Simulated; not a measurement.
# ZnS (F-43m): free strain along [010] against strain, fitted and tested on a withheld row

The database entry behind the starting cell differs from later determinations by our own check (about 0.1 % short), so it need not match the best structure at ambient conditions.

System: ZnS (F-43m), 1 S and 1 Zn in the cell. From the study “ZnS (F-43m): modes against uniaxial strain along [001]”.

Method: DFT LDA, scalar-relativistic, plane waves, PAW; PAW set soft_1. Settings shared by all rows: cutoff 420 eV. The PAW files were made for PBE; the program adapts parts of them to the functional of the run, but their partial waves stay those of PBE, an approximation that was not tested in this session. Only the zone centre was solved, so an instability at another wavevector cannot show here.

Stress is positive in compression; energies are extrapolated to zero smearing, and E0 is that at rest; the edges not held and the atoms are relaxed in each cell.

The table, with one value held back:

```
strain (%)  free strain along [010] (%)
        -4                        1.564
        -3                        1.162
        -2                        0.766
        -1                        0.377
         0                        0.000
         1                       -0.381
         2                       -0.750
         3                            ?
         4                       -1.467
```

Choose a law, fit it, and give the withheld free strain along [010] (strain = 3 %).

**Law.** A free edge answers a strain in proportion at first, so a cubic holds the ratio and its change. In symbols, y = c0 + c1 x + c2 x² + c3 x³, both in %, with free strain along [010] in %.

**Fit.** Least squares on 8 rows gives c0 = -0.0039893, c1 = -0.37901, c2 = 0.0032573 and c3 = 8.6390e-6.

```
strain (%)  computed      fit  computed − fit
        -4     1.564   1.5636          0.0004
        -3     1.162   1.1621         -0.0001
        -2     0.766   0.7670         -0.0010
        -1     0.377   0.3783         -0.0013
         0     0.000  -0.0040          0.0040
         1    -0.381  -0.3797         -0.0013
         2    -0.750  -0.7489         -0.0011
         4    -1.467  -1.4674          0.0004
```

At zero strain the ratio is −c1 = 0.379, the Poisson ratio for this pair of directions.

**Prediction.** At strain = 3 % the law predicts -1.1115 %. The computed value is -1.112 %, within one unit of its last digit of the prediction. The row lies between fitted rows, so this is an interpolation. The miss is of the size of the rounding of the printed values.

Measured cost of this study's runs, whether or not they are used above (LDA, ZnS, 2 atoms, cutoff 420 eV), all on 4 threads of Arm Neoverse V1, shared host:

| run | k-mesh | runs | wall time |
| --- | --- | --- | --- |
| cell relaxation | 10×10×10 | 1 | 4.4 s |
| cell relaxation | 12×12×12 | 9 | 3.8 to 11 s each |
| DFPT phonons | 12×12×12 | 9 | 32 s to 1.9 min each |

[Logs are printed without paths, hosts, clocks, repeated set-up lines and the standing remarks that a program may print on its own settings, such as how far it seeks lower states.]

[Hosts, paths, dates, database ids (printed as entryN), source tags and the programs' standing remarks are cut or masked in the printed files.]
